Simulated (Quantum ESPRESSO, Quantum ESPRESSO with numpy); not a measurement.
# LiCl: band edges, effective masses and transport, part 5 of 5

How do electrons and holes move in LiCl? Find the band edges, their curvature and the transport coefficients against doping.

Quantum ESPRESSO 7.5; DFT LDA, scalar-relativistic, plane waves, PseudoDojo norm-conserving pseudopotentials.

So far, gap (eV): step 7 (effective masses) 5.98.

The database entry behind the starting cell differs from later determinations by our own check (0.1 to 0.3 % short, probably kX units), so it need not match the best structure at ambient conditions.

### Step 8. Transport from the interpolated bands

The bands are interpolated by star functions and summed on a fine mesh. With rigid bands and one relaxation time τ, the Seebeck coefficient is free of τ and the conductivities scale with it.

This step: DFT LDA, scalar-relativistic, plane waves, PseudoDojo norm-conserving pseudopotentials (Quantum ESPRESSO with numpy post-processing).

This step gave:

| Item | Value |
| --- | --- |
| hole density-of-states mass at 300 K | 10.8 m_e, all valleys |
| electron density-of-states mass at 300 K | 0.468 m_e, all valleys; rough where light |
| gap used | 5.984 eV |

Rigid bands, constant relaxation time; rows that the mesh does not resolve are left out; x, y and z agree. Transport, by row, the first 40 of 48 rows:

```
T (K)  doping (cm^-3, + holes)  mu - E_VBM (eV)  S x (uV/K)  sigma/tau x (1/(Ω m s))  kappa_e/tau x (W/(m K s))  S² sigma/tau x (W/(m K² s))  R_H, B along z (cm³/C)  Lorenz number (1e-8 V²/K²)  conductivity mass (m_e)  minority/majority carriers  mean S with tau ~ 1/DOS (uV/K)
  300                 -1.00e21            6.509       -44.4                  4.93e19                    3.61e14                      9.74e10                -0.00589                        2.44                    0.571                   4.00e-110                             -13
  300                 -3.00e20            6.306       -35.6                  1.53e19                    1.15e14                      1.94e10                 -0.0206                        2.51                    0.554                   3.50e-106                            -9.7
  300                 -1.00e20            6.144         -64                  5.57e18                    3.80e13                      2.28e10                 -0.0624                        2.28                    0.506                   5.50e-103                           -39.3
  300                 -3.00e19             6.05      -126.4                  1.75e18                    1.08e13                      2.79e10                  -0.208                        2.06                    0.483                   6.90e-101                           -91.6
  300                 -1.00e19            6.001      -204.7                  5.92e17                    3.42e12                      2.48e10                  -0.623                        1.93                    0.476                    1.40e-99                          -163.2
  300                 -3.00e18            5.962      -302.1                  1.78e17                    9.97e11                      1.63e10                   -2.08                        1.86                    0.474                    2.10e-98                            -257
  300                 -1.00e18            5.931      -394.9                  5.95e16                    3.29e11                       9.28e9                   -6.23                        1.84                    0.474                    2.00e-97                          -348.5
  300                 -1.00e17            5.871      -592.5                  5.95e15                    3.28e10                       2.09e9                   -62.3                        1.83                    0.473                    2.10e-95                          -545.5
  300                  1.00e17           0.2353         964                  1.77e15                     8.55e9                       1.64e9                    39.8                        1.61                      1.6                    2.10e-95                           937.4
  300                  1.00e18           0.1757       765.6                  1.77e16                    8.55e10                      1.03e10                    3.98                        1.61                      1.6                    2.10e-97                             739
  300                  3.00e18           0.1473       670.9                  5.30e16                    2.56e11                      2.38e10                    1.33                        1.61                      1.6                    2.40e-98                           644.3
  300                  1.00e19           0.1161       567.2                  1.76e17                    8.55e11                      5.68e10                   0.398                        1.62                      1.6                    2.10e-99                           540.7
  300                  3.00e19           0.0874       472.7                  5.29e17                    2.57e12                      1.18e11                   0.133                        1.62                      1.6                   2.30e-100                           446.4
  300                  1.00e20           0.0554       369.6                  1.76e18                    8.59e12                      2.40e11                  0.0396                        1.63                      1.6                   2.00e-101                             344
  300                  3.00e20           0.0245       276.5                  5.22e18                    2.61e13                      3.99e11                  0.0131                        1.67                     1.62                   2.00e-102                           252.7
  300                  1.00e21          -0.0157       178.3                  1.69e19                    9.06e13                      5.38e11                 0.00383                        1.78                     1.66                   1.30e-103                           158.2
  600                 -1.00e21            6.495       -81.3                  4.90e19                    7.32e14                      3.24e11                -0.00587                        2.49                    0.575                    5.80e-55                            -9.3
  600                 -3.00e20            6.288       -85.4                  1.52e19                    2.57e14                      1.11e11                 -0.0205                        2.81                    0.555                    1.10e-52                           -18.8
  600                 -1.00e20            6.129      -122.9                  5.44e18                    7.50e13                      8.22e10                 -0.0623                         2.3                    0.518                    7.00e-51                           -77.2
  600                 -3.00e19            6.019      -203.8                  1.69e18                    2.08e13                      7.03e10                  -0.208                        2.04                      0.5                    1.90e-49                          -156.3
  600                 -1.00e19            5.948      -291.3                  5.70e17                    6.71e12                      4.84e10                  -0.624                        1.96                    0.494                    2.30e-48                          -241.8
  600                 -3.00e18             5.88      -392.5                  1.72e17                    1.99e12                      2.65e10                   -2.08                        1.93                    0.492                    2.80e-47                            -342
  600                 -1.00e18            5.822      -486.4                  5.73e16                    6.60e11                      1.36e10                   -6.24                        1.92                    0.492                    2.60e-46                          -435.7
  600                 -1.00e17            5.702      -684.5                  5.74e15                    6.59e10                       2.69e9                   -62.4                        1.92                    0.491                    2.70e-44                          -633.6
  600                  1.00e17           0.5145        1044                  1.64e15                    1.66e10                       1.79e9                    37.3                        1.69                     1.72                    2.70e-44                            1014
  600                  1.00e18           0.3955       845.2                  1.64e16                    1.66e11                      1.17e10                    3.73                        1.69                     1.72                    2.70e-46                           815.9
  600                  3.00e18           0.3386       750.5                  4.92e16                    4.98e11                      2.77e10                    1.24                        1.69                     1.72                    3.00e-47                           721.3
  600                  1.00e19           0.2763       646.8                  1.64e17                    1.66e12                      6.86e10                   0.373                        1.69                     1.72                    2.70e-48                           617.6
  600                  3.00e19           0.2193       552.2                  4.92e17                    4.98e12                      1.50e11                   0.124                        1.69                     1.72                    2.90e-49                             523
  600                  1.00e20           0.1563       448.7                  1.64e18                    1.66e13                      3.30e11                  0.0372                        1.69                     1.72                    2.60e-50                           419.5
  600                  3.00e20           0.0974       354.7                  4.90e18                    5.02e13                      6.16e11                  0.0124                        1.71                     1.73                    2.80e-51                           325.7
  600                  1.00e21           0.0277       253.5                  1.62e19                    1.71e14                      1.04e12                 0.00367                        1.76                     1.74                    2.20e-52                           224.7
  900                 -1.00e21            6.473      -112.9                  4.85e19                    1.09e15                      6.17e11                -0.00583                         2.5                    0.582                    2.00e-36                           -14.1
  900                 -3.00e20            6.258      -137.8                  1.52e19                    4.02e14                      2.88e11                 -0.0203                        2.95                    0.558                    1.10e-34                           -40.3
  900                 -1.00e20            6.098      -183.7                  5.31e18                    1.28e14                      1.79e11                 -0.0619                        2.68                    0.531                    2.50e-33                          -109.1
  900                 -3.00e19            5.969      -268.3                  1.64e18                    3.62e13                      1.18e11                  -0.207                        2.46                    0.517                    4.40e-32                          -199.4
  900                 -1.00e19            5.873      -357.3                  5.49e17                    1.18e13                      7.02e10                  -0.622                        2.38                    0.513                    4.60e-31                          -289.4
  900                 -3.00e18            5.776      -459.1                  1.65e17                    3.51e12                      3.48e10                   -2.07                        2.36                    0.511                    5.30e-30                          -391.4
  900                 -1.00e18            5.689      -553.2                  5.52e16                    1.17e12                      1.69e10                   -6.22                        2.35                    0.511                    4.90e-29                          -485.6
  900                 -1.00e17             5.51      -751.4                  5.52e15                    1.17e11                       3.12e9                   -62.3                        2.35                    0.511                    4.90e-27                          -683.8
```

Mean of the diagonal. Seebeck coefficient against p-type doping:

```
p-type doping (cm^-3)  300 K (μV/K)  600 K (μV/K)  900 K (μV/K)
               1.0e17           964          1044          1090
               1.0e18           766           845           892
               3.0e18           671           750           797
               1.0e19           567           647           694
               3.0e19           473           552           599
               1.0e20           370           449           495
               3.0e20           276           355           401
               1.0e21           178           254           299
```

Table of density of states by energy, zero at the valence-band maximum; read off at these points:

energy (eV), density of states (states/eV/cell) and a bar:
```
    -1.50       1.50 ###############
    -1.00       2.97 #############################
    -0.50       2.98 #############################
    -0.30       3.10 ##############################
     0.00       0.58 ######
     0.50       0.00 
     1.00       0.00 
     1.50       0.00 
     2.00       0.00 
     2.50       0.00 
     3.00       0.00 
     3.50       0.00 
     4.00       0.00 
     4.50       0.00 
     5.00       0.00 
     5.50       0.00 
     6.00       0.01 
     6.50       0.20 ##
     7.00       0.61 ######
```

Settings: bands on 22×22×22 points, 2036 star functions (5 a point), sums on 120×120×120; no shift of the gap.

The thermal density-of-states mass of electrons, 0.47 mₑ, agrees with 0.46 mₑ from the curvature and the valley count.

### Step 9. What came out

| Item | Value |
| --- | --- |
| gap | 5.984 eV, indirect |
| valence-band maximum | Γ–K at 0.20 |
| conduction-band minimum | Γ |
| electron masses (mₑ) | 0.457, 0.457, 0.457 |
| hole masses (mₑ) | 0.579, 2, 14.7 |
| hole valleys | 12 |
| Seebeck coefficient at 300 K, n-type 1e19 cm⁻³ (x, y, z) | -205, -205, -205 µV/K |
| Seebeck coefficient at 300 K, p-type 1e19 cm⁻³ (x, y, z) | 567, 567, 567 µV/K |

What this shows: LiCl has an indirect gap of 5.98 eV at this level, from Γ–K at 0.20 to Γ, with conductivity masses of 0.46 mₑ (from the curvature) for electrons and 1.3 mₑ for holes. The conduction valley is nearly isotropic. At 1e20 cm⁻³ and 300 K the power factor over τ is larger for holes, by a factor of 11; equal relaxation times are assumed, which favours heavy bands. Between 1e17 and 1e18 cm⁻³ the Seebeck coefficient of holes falls by 198 µV/K, the (k/e) ln 10 = 198 µV/K a decade of a non-degenerate gas. Holes in wide-gap halides tend to trap themselves and hop, and such crystals are hard to dope, so the p-type rows are formal. Semilocal functionals usually give gaps that are too small, and light masses that are too light along with them. A valley off the symmetry points is so flat that its masses mean little at room temperature.

Measured cost of this study's runs, whether or not they are used above (Quantum ESPRESSO's pw.x, LDA, LiCl, 2 atoms, cutoff 74 Ry), all on 4 MPI ranks of Intel Xeon Platinum 8259CL at 2.50GHz (Skylake/Cascade Lake), shared host:

| run | k-mesh | dense mesh | runs | wall time |
| --- | --- | --- | --- | --- |
| SCF | 6×6×6 | – | 1 | 2.7 s |
| SCF | 8×8×8 | – | 1 | 4.4 s |
| states at fixed density | 22×22×22 | 22×22×22 | 1 | 34 s |
| bands at fixed density | – | – | 3 | 3.2 to 23 s each |

Each time is that of one step. Some steps read the files of earlier runs, which need not all be listed here.

[Launcher and loader lines and one remark on files are left out of these logs.]

[Logs are printed without paths, hosts, clocks, repeated set-up lines and the standing remarks that a program may print on its own settings, such as how far it seeks lower states.]

[Hosts, paths, dates, database ids (printed as entryN), source tags and the programs' standing remarks are cut or masked in the printed files.]
